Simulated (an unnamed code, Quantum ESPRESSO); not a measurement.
# CsI (Fm-3m): Raman and infrared activity, part 3 of 3

Wanted: vibrational spectra of CsI (Fm-3m) from linear and non-linear response.

Quantum ESPRESSO 8.0 development, patched; DFT LDA, scalar-relativistic, plane waves, PseudoDojo norm-conserving pseudopotentials.

So far, mean static dielectric tensor (ions relaxed, fixed cell): step 6 (zone-centre analysis) 5.15. The relaxed cell has a = 7.455 Å (conventional setting).

### 8. Sum rules set otherwise: a sum rule for molecules or wires on a crystal

This rule also removes rotations, which suits wires and not a crystal; it is tried to see the harm.

dynmat.in

```
&input
   fildyn = 'g.dyn'
   asr = 'one-dim'
   fileig = 'dynmat.eig'
   lperm = .true.
/
```

The run is started by

```sh
$ dynmat.x -in dynmat.in > dynmat.out
```

The program printed:

```text
[banner, memory and clock lines left out]
Program DYNMAT v.8.0dev

     Reading Dynamical Matrix from file g.dyn
     ...Force constants read
     ...epsilon and Z* read
     ...Raman cross sections read
asr rotation axis in 1D system=    3
     For the rotational sum rules    1 atoms are taken in another cell, next to their neighbours
     Acoustic Sum Rule: || Z*(ASR) - Z*(orig)|| =    1.224925E-02
     Acoustic Sum Rule: ||dyn(ASR) - dyn(orig)||=    3.818642E-06
     Message from routine dynmat:
     WARNING: the charges keep any dipole. Ignore the strengths of the modes set to zero; with q typed a rigid rotation may get a frequency
     A direction for q was not specified:TO-LO splitting will be absent

     Polarizability (A^3 units)
     multiply by 0.592725 for Clausius-Mossotti correction (not under assume_isolated = 'mt')
        16.992852    0.000000    0.000000
         0.000000   16.992852   -0.000000
         0.000000   -0.000000   16.992852

     IR activities are in (D/A)^2/amu units

# mode   [cm-1]    [THz]      IR
    1     -0.00   -0.0000    0.0000
    2     -0.00   -0.0000    0.0000
    3     -0.00   -0.0000    0.0000
    4     71.63    2.1476    0.5208
    5     71.63    2.1476    0.5208
    6     71.63    2.1476    0.5208

Electronic dielectric permittivity tensor (relative, adimensional)
         3.061367    0.000000    0.000000
         0.000000    3.061367   -0.000000
         0.000000   -0.000000    3.061367

 ... with zone-center polar mode contributions
         5.151100    0.000000    0.000000
         0.000000    5.151100    0.000000
         0.000000    0.000000    5.151100
```

The program raised no error, yet the settings are not those of a careful run.

The fault: a sum rule for molecules or wires on a crystal; here no optical mode moves by more than 0.1 cm⁻¹.

Zone-centre frequencies as printed; negative means imaginary. Modes:

| mode | frequency (cm⁻¹) |
| --- | --- |
| 1 | 0 |
| 2 | 0 |
| 3 | 0 |
| 4 | 71.63 |
| 5 | 71.63 |
| 6 | 71.63 |

### 9. The LO-TO splitting (1 0 0)

A longitudinal polar mode sets up a macroscopic field that stiffens it; the term hangs on the direction from which q goes to zero.

dynmat.in

```
&input
   fildyn = 'g.dyn'
   asr = 'simple'
   fileig = 'dynmat.eig'
   q(1) = 1.0
   q(2) = 0.0
   q(3) = 0.0
/
```

The run is started by

```sh
$ dynmat.x -in dynmat.in > dynmat.out
```

The program printed:

```text
[banner, memory and clock lines left out]
Program DYNMAT v.8.0dev

     Reading Dynamical Matrix from file g.dyn
     ...Force constants read
     ...epsilon and Z* read
     ...Raman cross sections read

     Polarizability (A^3 units)
     multiply by 0.592725 for Clausius-Mossotti correction (not under assume_isolated = 'mt')
        16.992852    0.000000    0.000000
         0.000000   16.992852   -0.000000
         0.000000   -0.000000   16.992852

     IR activities are in (D/A)^2/amu units

# mode   [cm-1]    [THz]      IR
    1     -0.00   -0.0000    0.0000
    2     -0.00   -0.0000    0.0000
    3     -0.00   -0.0000    0.0000
    4     71.63    2.1475    0.5208
    5     71.63    2.1475    0.5208
    6     92.92    2.7857    0.5208
```

Numbers from this step:

* highest mode moved by the LO-TO term: 92.92 cm⁻¹

Zone-centre frequencies as printed; negative means imaginary. Modes:

| mode | frequency (cm⁻¹) |
| --- | --- |
| 1 | 0 |
| 2 | 0 |
| 3 | 0 |
| 4 | 71.63 |
| 5 | 71.63 |
| 6 | 92.92 |

The field moves one mode, from 72 to 93 cm⁻¹; the others stay.

### 10. Cross-check with the unnamed code

The same cell goes through another code at the same cutoff. The files are of one family, but the unnamed code's library holds files of its own making for some heavy elements, so those for I may differ. Its k mesh is centred on Γ.

This step: DFT LDA, scalar-relativistic, plane waves, norm-conserving pseudopotentials of its library (PseudoDojo's, some remade) (unnamed code).

input.yaml

```yaml
crystal:
  lattice:
    - [-3.7276081774, 0.0, 3.7276081774]
    - [0.0, 3.7276081774, 3.7276081774]
    - [-3.7276081774, 3.7276081774, 0.0]
  atoms:
    - { symbol: Cs, position: [0.0, 0.0, 0.0] }
    - { symbol: I, position: [0.5, 0.5, 0.5] }
kpoints:
  mp_grid: { grid: [4, 4, 4] }
hamiltonian:
  xc: lda
  pseudopotentials: { kind: nc, accuracy: standard }
scf:
  occupations: { method: fixed }
output:
  eigenvalues: true
basis:
  ecutwfc: 952.399
phonons:
  method: dfpt
  dielectric: true
  rigid_motions: translations
  raman: true
```

The run is started by

```sh
$ dft run input.yaml --threads 2 --pin off --max-ram 4096MiB --backend cpu --events-out ev --progress --plain --runs-dir out
```

The program printed:

```text
Engine: dft, x86_64-unknown-linux-gnu
Pseudopotentials: kind: nc
Pseudopotential: Cs, nc, valence charge 9, recommended cutoff 653.07327 eV (normal), Cs.nc.paw (PseudoDojo's, or run here from an input of PseudoDojo's; its table is named by hamiltonian.pseudopotentials.accuracy)
Pseudopotential: I, nc, valence charge 7, recommended cutoff 952.398519 eV (normal), I.nc.paw (PseudoDojo's, or run here from an input of PseudoDojo's; its table is named by hamiltonian.pseudopotentials.accuracy)
Functional definition: SPW92
  exchange = slater_x
  correlation = pw_c
Crystal: 2 atoms, lattice volume = 103.591 Å³
Basis set: ecut = 952.399 eV, 6855 PW (Γ), exchange–correlation on 108×108×108 points (8 copies of the dense FFT grid, shifted against one another)
Bands: 12, of which v1, the nominal top of the filled ones, is band 8 counted from 1 (7 counted from 0)
Symmetry: 48 space group operations
k-points: 13 of 64 (irreducible under 8 space group operations, time reversal used)
Non-local potential: Cs, projectors of the file, l = 0: 2, l = 1: 2, l = 2: 2, l = 3: 2
Non-local potential: I, projectors of the file, l = 0: 2, l = 1: 2, l = 2: 2, l = 3: 2
Initial density: superposition of atomic densities (chi_scale 0.1, normalization cell, long waves kept (reshape's long-wave potential 0.00 eV rms))
Initial wavefunctions: pseudopotential atomic-orbital guess
Functional: x = slater, c = lda
SCF iter   1: F=—  HF=-995.434395 eV  |F-HF|=—  |Δ(HF+E_count)|=         —  Δρ=1.77e-2  dr2=8.35e-1  ethr=3.10e-3  ⟨swp⟩=6.1  Hψ=936  notcnv=0  defer=13
preconditioner: auto → none  [insulator: Δε(μ)=3.208 eV  Ē_g=10.702 eV  n_scr=14 (ndim 8)  ℏωp=13.7 eV  f_vac=0.000  ε∞_Penn≈2.6]
SCF iter   2: F=—  HF=-995.070187 eV  |F-HF|=—  |Δ(HF+E_count)|=   3.64e-1  Δρ=4.00e-3  dr2=3.71e-2  ethr=3.10e-3  ⟨swp⟩=3.2  Hψ=406  notcnv=0  defer=22
SCF iter   3: F=—  HF=-995.064120 eV  |F-HF|=—  |Δ(HF+E_count)|=   6.07e-3  Δρ=1.78e-3  dr2=5.17e-3  ethr=2.32e-4  ⟨swp⟩=2.2  Hψ=347  notcnv=0  defer=24
SCF iter   4: F=—  HF=-995.064504 eV  |F-HF|=—  |Δ(HF+E_count)|=   3.84e-4  Δρ=3.20e-4  dr2=1.57e-4  ethr=3.23e-5  ⟨swp⟩=2.3  Hψ=193  notcnv=0  defer=24
SCF iter   5: F=—  HF=-995.064575 eV  |F-HF|=—  |Δ(HF+E_count)|=   7.12e-5  Δρ=4.53e-5  dr2=2.19e-6  ethr=9.83e-7  ⟨swp⟩=2.8  Hψ=276  notcnv=0  defer=24
SCF iter   6: F=—  HF=-995.064577 eV  |F-HF|=—  |Δ(HF+E_count)|=   1.46e-6  Δρ=2.52e-5  dr2=1.05e-6  ethr=1.37e-8  ⟨swp⟩=2.3  Hψ=272  notcnv=0  defer=20
SCF iter   7: F=—  HF=-995.064557 eV  |F-HF|=—  |Δ(HF+E_count)|=   1.96e-5  Δρ=9.00e-6  dr2=1.27e-7  ethr=6.59e-9  ⟨swp⟩=2.2  Hψ=238  notcnv=0  defer=18
SCF iter   8: F=—  HF=-995.064557 eV  |F-HF|=—  |Δ(HF+E_count)|=   4.85e-8  Δρ=1.53e-6  dr2=3.53e-9  ethr=7.94e-10  ⟨swp⟩=2.6  Hψ=243  notcnv=0  defer=18
SCF iter   9: F=-995.064557 eV  HF=-995.064557 eV  |F-HF|=1.11e-11  |Δ(HF+E_count)|=   1.12e-9  Δρ=1.26e-7  dr2=1.77e-11  ethr=1.00e-12  ⟨swp⟩=11.9  Hψ=1573  notcnv=0
SCF 1 converged in 9 iterations: F = -995.064557 eV  dr2 = 1.77e-11
NSCF: frozen V_eff on 2 k-points
DFPT response loops at Γ: preconditioner auto → none (the input reference at scf.mixing.eps_inf says where Resta's filter doesn't serve); β = 0.50; Broyden in place of MSR1
── the response to a field inside a basis, on 6×6×6 k-points: an SCF that follows is theirs, and a resumed run solves both again ──
Bands: 9, of which v1, the nominal top of the filled ones, is band 8 counted from 1 (7 counted from 0)
k-points: 28 of 216 (irreducible under 12 space group operations)
Initial density: handed on by an earlier stage of this run
Initial wavefunctions: pseudopotential atomic-orbital guess (no wavefunctions were taken with the density)
Eigensolver: Dense (28 Hₖ)
SCF iter   1: F=—  HF=-995.063368 eV  |F-HF|=—  |Δ(HF+E_count)|=         —  Δρ=4.98e-5  dr2=6.62e-7  ethr=1.00e-1
preconditioner: auto → none  [insulator: Δε(μ)=4.042 eV  Ē_g=9.526 eV  n_scr=14 (ndim 8)  ℏωp=13.7 eV  f_vac=0.042  ε∞_Penn≈3.1]
SCF iter   2: F=—  HF=-995.063369 eV  |F-HF|=—  |Δ(HF+E_count)|=   2.49e-7  Δρ=2.43e-5  dr2=7.51e-8  ethr=4.14e-9
SCF iter   3: F=—  HF=-995.063369 eV  |F-HF|=—  |Δ(HF+E_count)|=   1.15e-7  Δρ=8.68e-6  dr2=1.05e-8  ethr=4.69e-10
SCF iter   4: F=-995.063369 eV  HF=-995.063369 eV  |F-HF|=1.60e-11  |Δ(HF+E_count)|=   1.75e-8  Δρ=2.04e-7  dr2=1.41e-11  ethr=6.57e-11
SCF 1 converged in 4 iterations: F = -995.063369 eV  dr2 = 1.41e-11
DFPT response loops at Γ: mixed as the last ones told, above
DFPT response loops at Γ: mixed as the last ones told, above
WARN: field response: ε∞ stands inside a basis, on 6×6×6 points; the force constants stand on the 4×4×4 k-mesh, whose period is 13.70 times the interband length at k = (0.0000, 0.0000, 0.0000), direct gap 3.830 eV, under 14: take them and everything formed from them as unconverged, and compare with a denser kpoints.mp_grid
SCF converged after 9 iterations
Free energy (F): -995.064557 eV
Harris-Foulkes:  -995.064557 eV  (|F-HF|=1.11e-11)
Internal energy: -995.064557 eV  (E = F + TS)
E sigma→0 (E₀):  -995.064557 eV
Fermi energy:    1.785754 eV
--- Per-component energies (eV) ---
  E_band       = -73.465214
  E_kinetic    = 227.639726
  E_local      = -498.483529  (includes V_loc(G=0)·N_el)
  E_nonlocal   = 147.515813
  E_hartree    = 132.407687
  E_xc         = -295.927842
  E_vxc        = -214.952570  (∫ρ·V_xc dr)
  E_ewald      = -708.216413
  E_smearing   = -0.000000  (= −TS)
  E_closure    = -0.000000  (closes the sum)
  Σ components = -995.064557   (vs F -995.064557, Δ=0.00e0)
--- Band table (eV; the first three rows and the last of 13) ---
  k-point 0: bands = [... 4 lower, -4.7022, 1.7858, 1.7858, 1.7858, 5.6156, 7.2437, 7.2437, 7.2437]
  k-point 1: bands = [... 4 lower, -4.6612, 1.1835, 1.5289, 1.5289, 6.7943, 7.3531, 7.8924, 7.8924]
  k-point 2: bands = [... 4 lower, -4.6204, 0.7365, 1.3045, 1.3045, 7.5957, 8.2079, 9.2776, 9.2776]
  k-point 12: bands = [... 4 lower, -4.8209, 1.5078, 1.7044, 1.7044, 5.8419, 7.8194, 8.8902, 9.4692]
--- Phonons (Γ-DFPT): 2 representative perturbations + reference, on 13 of 64 k-points (Σ response iterations 5) ---
  k mesh reduced under 8 symmetry operations, with k and −k counted as one. Each operation leaves every solved perturbation unchanged. A smaller set is not considered because the run solves the response to a homogeneous field
  ASR residual: 2.124e-4 → 0.000e0 eV/Å²; symmetrization residual: 7.151e-6 eV/Å²
  ASR residual per site (eV/Å²): 2.12e-4 2.95e-6
  Γ frequencies (cm⁻¹): 0.00 0.00 0.00 71.53 71.53 71.53
  ε∞ (high-frequency dielectric tensor):
        3.045733     0.000000    -0.000000
        0.000000     3.045733     0.000000
       -0.000000     0.000000     3.045733
  ε⁰ (static dielectric tensor: ions relaxed, cell fixed):
        5.125051     0.000000    -0.000000
        0.000000     5.125051     0.000000
       -0.000000     0.000000     5.125051
  ε⁰ − ε∞ (ionic part):
        2.079319     0.000000    -0.000000
        0.000000     2.079319     0.000000
       -0.000000     0.000000     2.079319
  softest optical mode at Γ: 71.53 cm⁻¹; the repairs (sum rule, projections) moved no ω² at Γ by more than (0.73 cm⁻¹)²
  Born effective charges Z* (e; rows j = field, columns β = displacement):
    site 0:
         1.20588    0.00000    0.00000
         0.00000    1.20588    0.00000
        -0.00000   -0.00000    1.20588
    site 1:
        -1.20588   -0.00000   -0.00000
        -0.00000   -1.20588   -0.00000
         0.00000    0.00000   -1.20588
  Z* charge neutrality: 4.379e-4 e pre-enforcement
  solved inside a basis spanned on kpoints, on 6×6×6 k-points: ε∞ is read to err by 6.3e-3, Z* by 9.8e-3 e (field_mesh: kpoints solves on kpoints); Z* is corrected for what the basis lacks
  Raman tensors (in the event stream and the table raman_tensors.tsv): an entry may err by 1.5e-3 Å², one of the second-order susceptibility by 3.7e-20 pm/V (basis, points and sum rule); their sum over the sites missed zero by 5.534e-20 Å² ahead of its enforcement
  optical modes at Γ without the LO–TO term, one row a degenerate level:
      ω (cm⁻¹)  modes    IR ((D/Å)²/amu)  static Raman (Å⁴/amu)  depolarisation
         71.53      3             1.5503                 0.0000               —
  optical modes at Γ + LO–TO along q̂ = [1.0000, 0.0000, 0.0000]:
      ω (cm⁻¹)  modes    IR ((D/Å)²/amu)  static Raman (Å⁴/amu)  depolarisation
         71.53      2             1.0336                 0.0000               —
         92.79      1             0.5168                 0.0000               —
  optical modes at Γ + LO–TO along q̂ = [0.0000, 1.0000, 0.0000]:
      ω (cm⁻¹)  modes    IR ((D/Å)²/amu)  static Raman (Å⁴/amu)  depolarisation
         71.53      2             1.0336                 0.0000               —
         92.79      1             0.5168                 0.0000               —
  optical modes at Γ + LO–TO along q̂ = [0.0000, 0.0000, 1.0000]:
      ω (cm⁻¹)  modes    IR ((D/Å)²/amu)  static Raman (Å⁴/amu)  depolarisation
         71.53      2             1.0336                 0.0000               —
         92.79      1             0.5168                 0.0000               —
```

The job ended after 2.8 min (2 threads; peak memory 1.3 GiB).

Read from the output:

```
gap on the k-mesh                                : 3.830 eV
sum-rule residual before enforcement             : 2.12e-4 eV/Å²
miss of the charge sum rule                      : 4.38e-4 e
estimated error of the dielectric tensor         : 0.006318
estimated error of the Born charges              : 0.009765 e
highest optical zone-centre mode (no LO-TO term) : 71.53 cm⁻¹
lowest optical zone-centre mode                  : 71.53 cm⁻¹
mean high-frequency dielectric constant          : 3.046
largest Born charge in size (third of the trace) : 1.206 e
mean static dielectric constant                  : 5.125
highest mode moved by the LO-TO term             : 92.79 cm⁻¹
```

Transverse modes. Infrared lines, with heights relative to the strongest:

| position (cm⁻¹) | label | IR intensity ((D/Å)²/amu), degenerate modes summed, relative |
| --- | --- | --- |
| 72 | T1u | 100 |

The log warns that the force constants on this k mesh are to be taken as unconverged.

### 11. The two compared: QE PseudoDojo and the unnamed code, library NC

Worked out from the results:

| Quantity | Value |
| --- | --- |
| root-mean-square difference | 0.1 cm⁻¹ |
| largest difference | 0.1 cm⁻¹ |

Frequencies side by side, by row:

| q (reciprocal lattice) | mode | QE PseudoDojo (cm⁻¹) | unnamed code, library NC (cm⁻¹) |
| --- | --- | --- | --- |
| 0 0 0 | 1 | 0 | 0 |
| 0 0 0 | 2 | 0 | 0 |
| 0 0 0 | 3 | 0 | 0 |
| 0 0 0 | 4 | 71.63 | 71.53 |
| 0 0 0 | 5 | 71.63 | 71.53 |
| 0 0 0 | 6 | 71.63 | 71.53 |

The two runs side by side. Further quantities:

| quantity | QE PseudoDojo | unnamed code, library NC |
| --- | --- | --- |
| mean ε∞ | 3.061 | 3.046 |
| largest Born charge in size (e; the first before, the second after the charge sum rule) | 1.216 | 1.206 |
| summed IR intensity ((D/Å)²/amu) | 1.562 | 1.55 |

At the zone centre the largest difference (acoustic modes at Γ apart) is 0.1 % of the highest mode.

### 12. Outcome

```json
{
 "space group after relaxation": "Fm-3m",
 "volume per atom": "51.8 Å³",
 "gap on the k-mesh": "3.83 eV",
 "highest optical zone-centre mode (no LO-TO term)": "71.6 cm⁻¹",
 "highest mode moved by the LO-TO term": "92.9 cm⁻¹",
 "mean high-frequency dielectric constant": "3.06",
 "largest Born charge in size (third of the trace)": "1.22 e",
 "mean static dielectric constant": "5.15",
 "imaginary optical modes at the zone centre (no q mesh in this session)": "none",
 "largest difference from the unnamed code, library NC": "0.1 cm⁻¹"
}
```

**Reading.** No mode is Raman active in this structure; the strongest infrared line lies at 72 cm⁻¹. At the LDA level the optical modes of CsI (Fm-3m) at the zone centre (no LO-TO term) lie at 72 cm⁻¹. Along the directions run, the highest mode that the macroscopic field moves lies at 93 cm⁻¹. Lattice motion raises the mean dielectric constant from 3.061 to 5.151. The Born charge of I is -1.216 e against a formal charge of -1, somewhat above it. The Lyddane-Sachs-Teller relation holds: (ωLO/ωTO)² is 1.68 and ε₀/ε∞ is 1.68. QE PseudoDojo and the unnamed code, library NC agree to 0.10 cm⁻¹ (0.1 % of the highest mode compared) on all solved modes but the acoustic ones at Γ, without the LO-TO term. These are harmonic frequencies at zero temperature: anharmonic shifts and linewidths and thermal expansion are left out. Spin-orbit coupling is left out, which can matter for the heavy elements here. The unnamed code's log warns that force constants on this k mesh are to be taken as unconverged, an error that the frequencies of both programs share. The build is a development version in which the Raman tensors of release 7.5 are mended; dynmat.x leaves out the electro-optic term of LO lines. The structure comes from a database and need not be the phase that is stable at ambient conditions.

[Host names and launcher messages were left out of these logs when they were recorded.]

[Logs are printed without paths, hosts, clocks, repeated set-up lines and the standing remarks that a program may print on its own settings, such as how far it seeks lower states.]

[Hosts, paths, dates, database ids (printed as entryN), source tags and the programs' standing remarks are cut or masked in the printed files.]
